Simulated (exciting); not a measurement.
# Electron–core-hole interaction in the Hf L₃ spectrum of HfS2, part 2 of 3

How far do the exchange and direct terms reshape the Hf L₃ edge of HfS2?

exciting sodium; X-ray absorption, core-level Bethe-Salpeter equation, exchange and statically screened direct term, Tamm-Dancoff, all-electron LAPW+lo LDA.

So far. Step 3 (A richer basis for the empty states): Against the first ground state the total energy moves by -14 meV an atom and the gap by 0.00 eV.

**4. Screening, kernels and BSE for Hf atom 1**

The absorber has 6 S at 2.54 Å (octahedral, site symmetry -3m).

File input.xml:

```
<input>
  <title>HfS2</title>
  <structure speciespath="." autormt="false" epslat="1.0e-5">
    <crystal>
      <basevect>6.8779684845 0.0000000000 0.0000000000</basevect>
      <basevect>-3.4389842423 5.9564954340 0.0000000000</basevect>
      <basevect>0.0000000000 0.0000000000 11.4433545968</basevect>
    </crystal>
    <species speciesfile="Hf.xml" rmt="2.300">
      <atom coord="0.0000000000 0.0000000000 0.0000000000"/>
    </species>
    <species speciesfile="S.xml" rmt="2.300">
      <atom coord="0.3333333333 0.6666666667 0.2360479500"/>
      <atom coord="0.6666666667 0.3333333333 0.7639520500"/>
    </species>
  </structure>
  <groundstate do="skip" xctype="LDA_PW" ngridk="5 5 2" rgkmax="7" gmaxvr="14" nempty="8" swidth="0.001" maxscl="100" epsengy="1e-5"/>
  <xs xstype="BSE" ngridk="5 5 2" ngridq="5 5 2" vkloff="0.097 0.273 0.493" rgkmax="7" nempty="34" gqmax="3" lmaxapwwf="5" lmaxemat="3" broad="0.08820" tevout="true">
    <energywindow intv="346.607 348.224" points="439"/>
    <screening screentype="full" nempty="56"/>
    <BSE xas="true" xasspecies="1" xasatom="1" xasedge="L3" bsetype="singlet" nstlxas="1 30"/>
    <qpointset>
      <qpoint>0 0 0</qpoint>
    </qpointset>
    <plan>
      <doonly task="xsgeneigvec"/>
      <doonly task="writepmatxs"/>
      <doonly task="scrgeneigvec"/>
      <doonly task="scrwritepmat"/>
      <doonly task="screen"/>
      <doonly task="scrcoulint"/>
    </plan>
  </xs>
</input>
```

File input.xml for the exchange start (cutoff and plan only):

```
  gqmax="2"
  <plan>
    <doonly task="exccoulint"/>
  </plan>
```

File input.xml for the last start (plan only):

```
  <plan>
    <doonly task="bse"/>
  </plan>
```

The run is started by

```
$ OMP_NUM_THREADS=1 mpirun -n 2 exciting
$ OMP_NUM_THREADS=1 mpirun -n 2 exciting
$ OMP_NUM_THREADS=2 exciting
```

Numbers of over 12 decimals in the logs are rounded to 6 here.

What it wrote:

```text
| EXCITING SODIUM started for task xsgeneigvec ( 301)                          =
One-shot GS runs for BSE calculations
One-shot GS runs for k+qmt/2 grids
Info(xsgeneigvec): Generating eigenvectors for Q-point      1
Info(xsgeneigvec): Generation of eigenvectors finished
| EXCITING SODIUM started for task writepmatxs ( 320)                          =
Info(writepmatxs): Momentum matrix elements finished
| EXCITING SODIUM started for task scrgeneigvec ( 401)                         =
One-shot GS runs for BSE calculations
One-shot GS runs for k+qmt/2 grids
Info(xsgeneigvec): Generating eigenvectors for Q-point      1
Using screening GS parameters.
Info(xsgeneigvec): Generation of eigenvectors finished
| EXCITING SODIUM started for task scrwritepmat ( 420)                         =
Info(writepmatxs): Momentum matrix elements finished
Info(scrwritepmat): Momentum matrix elements for screening finished
| EXCITING SODIUM started for task screen ( 430)                               =
Info(screenlauncher): Calculating screening for unshifted q-grid.
Info(screenlauncher): Number of q points:      10
Info(screenlauncher): lowest (partially)  unoccupied state:     20
Info(screenlauncher): highest (partially) occupied state  :     19
Info(screenlauncher): number of occupied states considered:   19
Info(screenlauncher): number of unoccupied states considered:   57
Info(screenlauncher): Starting loop over q-points
Info(screenlauncher): Screening for unshifted q-grid finished
Info(screenlauncher): Screening finished
| EXCITING SODIUM started for task scrcoulint ( 440)                           =
Info(scrcoulintlauncher): Setting up screened Coulomb interaction matrix W.
Info(scrcoulintlauncher): Using momentum transfer vectors from list :   1 to  1
Info(scrcoulintlauncher): Calculating screened Coulomb interaction matrix W
Info(scrcoulintlauncher): Momentum transfer list index: iqmt=  1
Info(scrcoulintlauncher): Momentum transfer: vqmtl=   0.000   0.000   0.000
Info(scrcoulintlauncher): Calculating RR block of W
Info(scrcoulint): Inspecting occupations...
Info(setranges_modxs): Number of non-reduced k-points:       50
Info(setranges_modxs): Number of states considered:       54
Info(setranges_modxs): Number of (partially) occupied states:       46
Info(setranges_modxs): Highest (partially) occupied states:       19
Info(setranges_modxs): Number of (partially) unoccupied states:       35
Info(setranges_modxs): Lowest (partially) unoccupied states:       20
Info(scrcoulint): Selecting transitions...
Info(select_transitions): Inspecting transitions in the  band interval:
  lowest occupied state:   7
  highest occupied state:  10
  lowest unoccupied state:  20
  highest unoccupied state:  49
  Opening gap with a scissor of:      0.000/H      0.000/eV
Info(select_transitions): Number of participating transitions:    6000
Info(scrcoulint): Size of file SCCLI will be about     0.273585 GB
Info(scrcoulint): Using q-grid
Info(scrcoulint): Number of reduced q-points:     10
Info(scrcoulint): Number of non-reduced q-points:     50
Info(scrcoulint): Calculating W(G1,G2,qr) fourier coefficients
Info(scrcoulint): Calculating W matrix elements
Info(scrcoulintlauncher): Screened coulomb interaction finished for iqmt=   1
| EXCITING SODIUM started for task exccoulint ( 441)                           =
Info(exccoulintlauncher): Setting up exchange interaction matrix V.
Info(exccoulintlauncher): Using momentum transfer vectors from list :   1 to  1
Info(exccoulintlauncher):Calculating exchange interaction matrix V
Info(exccoulintlauncher): Momentum transfer list index: iqmt=  1
Info(exccoulintlauncher): Momentum transfer: vqmtl=   0.000   0.000   0.000
Info(exccoulintlauncher): Calculating RR block of V
Info(exccoulint): Inspecting occupations...
Info(setranges_modxs): Number of non-reduced k-points:       50
Info(setranges_modxs): Number of states considered:       54
Info(setranges_modxs): Number of (partially) occupied states:       46
Info(setranges_modxs): Highest (partially) occupied states:       19
Info(setranges_modxs): Number of (partially) unoccupied states:       35
Info(setranges_modxs): Lowest (partially) unoccupied states:       20
Info(exccoulint): Selecting transitions...
Info(select_transitions): Inspecting transitions in the  band interval:
  lowest occupied state:   7
  highest occupied state:  10
  lowest unoccupied state:  20
  highest unoccupied state:  49
  Opening gap with a scissor of:      0.000/H      0.000/eV
Info(select_transitions): Number of participating transitions:    6000
Info(exccoulint): Size of file EXCLI will be about     0.273585 GB
Info(exccoulint): Generating plane wave matrix elements for momentum transfer iqmt=   1
  Timing (in seconds)	   :    1420.270
Info(exccoulint): Generating V matrix elements
Info(exccoulint): Zeroing Coulomb potential at G+qmt index:  1
Info(exccoulintlauncher): Exchange interaction finished for iqmt=   1
| EXCITING SODIUM started for task bse ( 445)                                  =
Info(bselauncher): Init time:    1.469254
Info(bselauncher): Setting up and diagonalizing BSE Hamiltonian.
Info(bselauncher): Using momentum transfer vectors from list :   1 to  1
Info(bselauncher): Distributing qmt-points over   1 processes.
Info(bselauncher): BSE type: singlet
Info(bselauncher): Momentum transfer list index: iqmt=  1
Info(bselauncher): Momentum transfer: vqmtl=   0.000   0.000   0.000
Info(bse): Inspecting occupations...
Info(setranges_modxs): Number of non-reduced k-points:       50
Info(setranges_modxs): Number of states considered:       54
Info(setranges_modxs): Number of (partially) occupied states:       46
Info(setranges_modxs): Highest (partially) occupied states:       19
Info(setranges_modxs): Number of (partially) unoccupied states:       35
Info(setranges_modxs): Lowest (partially) unoccupied states:       20
Info(select_transitions): Inspecting transitions in the  band interval:
  lowest occupied state:   7
  highest occupied state:  10
  lowest unoccupied state:  20
  highest unoccupied state:  49
  Opening gap with a scissor of:      0.000/H      0.000/eV
Info(select_transitions): Number of participating transitions:    6000
Info(bse): Selecting transitions...
Info(bse):bsegap (eV):  9443.697860
Info(bse): Assembling BSE matrix
  RR/RA blocks of global BSE-Hamiltonian:
  Size of the Hamiltonian:    6000
  Number of k-points:      50
  Distributing matrix to   1 processes
  Local matrix shape   6000 x  6000
Info(bse): max local RAM needed for BSE matrices ~     0.536442 GB
Info(setup_bse_block): Setting up RR part of hamiltonian
Info(setup_bse_block): Singlet spin state
Info(bse): Diagonalizing RR Hamiltonian (TDA)
Info(bse): Invoking Lapack routine ZHEEVR
      6000 eigen solutions found in the interval:
         i1=       1 i2=    6000
Info(bse): Writing excition energies and oscillator strengths to text file.
Info(makespectrum_dist): Making spectrum using formula for coupling with time reversed AR basis.
Info(makespectrum_dist): Using formalism for vanishing momentum transfer.
Info(writederived): Writing quantities derived from the macroscopic dielectric function.
Info(bselauncher): Spectrum finished for iqmt=  1
Info(bselauncher): All done for BSE type singlet
```

It took 36 min on 2 MPI ranks of Intel Xeon Platinum 8488C (Sapphire Rapids), shared host.

Wall time by task: xsgeneigvec 6.8 s, writepmatxs 14 s, scrgeneigvec 3.7 s, scrwritepmat 3.7 s, screen 2.1 min, scrcoulint 6.1 min, exccoulint 24 min, bse 3.6 min.

The Hf L₃ spectrum of Hf atom 1 (energy from the Kohn–Sham onset, core level to the lowest empty state found on the meshes used, 9443.67 eV; the ground-state mesh sets it, and the shifted mesh has its lowest transition 0.03 eV above it; Im ε scaled to the maximum of the singlet run; cut below the end of the band set):

```
E (eV)  isotropic  ε ⊥ c  ε ∥ c
 -12.0       0.05   0.05   0.05
 -11.5       0.06   0.06   0.06
 -11.0       0.06   0.06   0.06
 -10.5       0.07   0.07   0.07
 -10.0       0.07   0.07   0.07
  -9.5       0.08   0.08   0.08
  -9.0       0.09   0.09   0.09
  -8.5       0.10   0.10   0.10
  -8.0       0.11   0.11   0.11
  -7.5       0.12   0.12   0.12
  -7.0       0.14   0.14   0.14
  -6.5       0.16   0.16   0.16
  -6.0       0.18   0.18   0.18
  -5.5       0.21   0.21   0.21
  -5.0       0.24   0.24   0.24
  -4.5       0.28   0.28   0.29
  -4.0       0.34   0.34   0.34
  -3.5       0.41   0.40   0.41
  -3.0       0.49   0.49   0.50
  -2.5       0.59   0.59   0.60
  -2.0       0.71   0.70   0.72
  -1.5       0.82   0.82   0.83
  -1.0       0.91   0.91   0.92
  -0.5       0.97   0.97   0.97
   0.0       1.00   1.00   0.98
   0.5       1.00   1.01   0.98
   1.0       0.99   1.00   0.97
   1.5       0.97   0.97   0.96
   2.0       0.93   0.93   0.93
   2.5       0.87   0.86   0.88
   3.0       0.79   0.78   0.81
   3.5       0.71   0.70   0.72
   4.0       0.63   0.62   0.64
   4.5       0.56   0.56   0.57
   5.0       0.51   0.51   0.51
   5.5       0.47   0.47   0.46
   6.0       0.43   0.44   0.43
   6.5       0.41   0.41   0.40
   7.0       0.39   0.40   0.39
   7.5       0.39   0.39   0.38
   8.0       0.38   0.39   0.38
   8.5       0.38   0.39   0.38
   9.0       0.38   0.39   0.38
   9.5       0.38   0.38   0.38
  10.0       0.37   0.38   0.37
  10.5       0.36   0.37   0.36
  11.0       0.35   0.35   0.35
  11.5       0.33   0.34   0.33
  12.0       0.32   0.32   0.31
  12.5       0.30   0.30   0.30
  13.0       0.29   0.29   0.29
  13.5       0.28   0.28   0.28
  14.0       0.27   0.27   0.27
  14.5       0.26   0.27   0.26
  15.0       0.26   0.26   0.26
  15.5       0.26   0.26   0.26
  16.0       0.25   0.25   0.26
  16.5       0.25   0.25   0.25
  17.0       0.24   0.24   0.25
  17.5       0.24   0.23   0.24
  18.0       0.23   0.23   0.23
  18.5       0.22   0.22   0.23
  19.0       0.22   0.22   0.22
  19.5       0.21   0.21   0.22
  20.0       0.21   0.21   0.21
  20.5       0.20   0.20   0.21
  21.0       0.20   0.20   0.20
```

Maxima (height): 0.4 eV (1.00).

The Hamiltonian has 6000 rows. The lowest groups of eigenvalues and the brightest ones, on the scale above (the program counts from the shifted mesh's onset, 0.03 eV higher). Core spinors bring spin-forbidden partners, so dark means forbidden by spin or by symmetry, and the shifted mesh splits states that symmetry would keep together:

```
energy (eV)  states within 10 meV  relative strength
     -0.976                     4               0.97
     -0.922                     4               1.00
     -0.889                     4               0.98
     -0.236                     4              0.032
     -0.157                     4             1.5e-4
     -0.134                     4              0.024
      0.762                     4               0.13
      1.137                     4               0.15
      1.608                     4               0.12
      2.554                    10               0.33
```

**5. Independent particles**

input.xml: that of step 4 with these lines changed.

```diff
@@ -20,3 +20,3 @@
     <screening screentype="full" nempty="56"/>
-    <BSE xas="true" xasspecies="1" xasatom="1" xasedge="L3" bsetype="singlet" nstlxas="1 30"/>
+    <BSE xas="true" xasspecies="1" xasatom="1" xasedge="L3" bsetype="IP" nstlxas="1 30"/>
     <qpointset>
@@ -25,8 +25,3 @@
     <plan>
-      <doonly task="xsgeneigvec"/>
-      <doonly task="writepmatxs"/>
-      <doonly task="scrgeneigvec"/>
-      <doonly task="scrwritepmat"/>
-      <doonly task="screen"/>
-      <doonly task="scrcoulint"/>
+      <doonly task="bse"/>
     </plan>
```

The run is started by

```
$ OMP_NUM_THREADS=2 exciting
```

What it wrote:

```text
| EXCITING SODIUM started for task bse ( 445)                                  =
Info(bselauncher): Init time:    1.423564
Info(bselauncher): Setting up and diagonalizing BSE Hamiltonian.
Info(bselauncher): Using momentum transfer vectors from list :   1 to  1
Info(bselauncher): Distributing qmt-points over   1 processes.
Info(bselauncher): BSE type: IP
Info(bselauncher): Momentum transfer list index: iqmt=  1
Info(bselauncher): Momentum transfer: vqmtl=   0.000   0.000   0.000
Info(bse): Inspecting occupations...
Info(setranges_modxs): Number of non-reduced k-points:       50
[...]
highest unoccupied state:  49
  Opening gap with a scissor of:      0.000/H      0.000/eV
Info(select_transitions): Number of participating transitions:    6000
Info(bse): Selecting transitions...
Info(bse):bsegap (eV):  9443.697860
Info(bse): IP requested, nothing much to do
Info(bse): Writing excition energies and oscillator strengths to text file.
Info(makespectrum_dist): Making spectrum using formula for coupling with time reversed AR basis.
Info(makespectrum_dist): Using formalism for vanishing momentum transfer.
Info(writederived): Writing quantities derived from the macroscopic dielectric function.
Info(bselauncher): Spectrum finished for iqmt=  1
Info(bselauncher): All done for BSE type IP
```

Elapsed: 3 s, on 2 threads.

Maxima (height): 3.1 eV (0.86). The spectrum differs from the singlet run by 43 % r.m.s. Moving the earlier curve by +2.9 eV leaves 14 %. The highest maximum lies at 3.1 eV (0.86), against 0.4 eV (1.00).

**6. Exchange alone**

input.xml: that of step 5 with these lines changed.

```diff
@@ -20,3 +20,3 @@
     <screening screentype="full" nempty="56"/>
-    <BSE xas="true" xasspecies="1" xasatom="1" xasedge="L3" bsetype="IP" nstlxas="1 30"/>
+    <BSE xas="true" xasspecies="1" xasatom="1" xasedge="L3" bsetype="RPA" nstlxas="1 30"/>
     <qpointset>
```

The run is started by

```
$ OMP_NUM_THREADS=2 exciting
```

What it wrote:

```text
| EXCITING SODIUM started for task bse ( 445)                                  =
Info(bselauncher): Init time:    1.424103
Info(bselauncher): Setting up and diagonalizing BSE Hamiltonian.
Info(bselauncher): Using momentum transfer vectors from list :   1 to  1
Info(bselauncher): Distributing qmt-points over   1 processes.
Info(bselauncher): BSE type: RPA
Info(bselauncher): Momentum transfer list index: iqmt=  1
Info(bselauncher): Momentum transfer: vqmtl=   0.000   0.000   0.000
Info(bse): Inspecting occupations...
Info(setranges_modxs): Number of non-reduced k-points:       50
[...]
Info(setup_bse_block): Setting up RR part of hamiltonian
Info(setup_bse_block): Using RPA approximation
Info(bse): Diagonalizing RR Hamiltonian (TDA)
Info(bse): Invoking Lapack routine ZHEEVR
      6000 eigen solutions found in the interval:
         i1=       1 i2=    6000
Info(bse): Writing excition energies and oscillator strengths to text file.
Info(makespectrum_dist): Making spectrum using formula for coupling with time reversed AR basis.
Info(makespectrum_dist): Using formalism for vanishing momentum transfer.
Info(writederived): Writing quantities derived from the macroscopic dielectric function.
Info(bselauncher): Spectrum finished for iqmt=  1
Info(bselauncher): All done for BSE type RPA
```

Wall time 3.6 min (2 threads).

Maxima (height): 3.1 eV (0.86). The spectrum is that of the independent-particle run within 1 %.

[end of part 2 of 3]

[Banner, clock and machine lines of the logs are left out without a mark of their own.]

[Logs are printed without paths, hosts, clocks, repeated set-up lines and the standing remarks that a program may print on its own settings, such as how far it seeks lower states.]

[Hosts, paths, dates, database ids (printed as entryN), source tags and the programs' standing remarks are cut or masked in the printed files.]
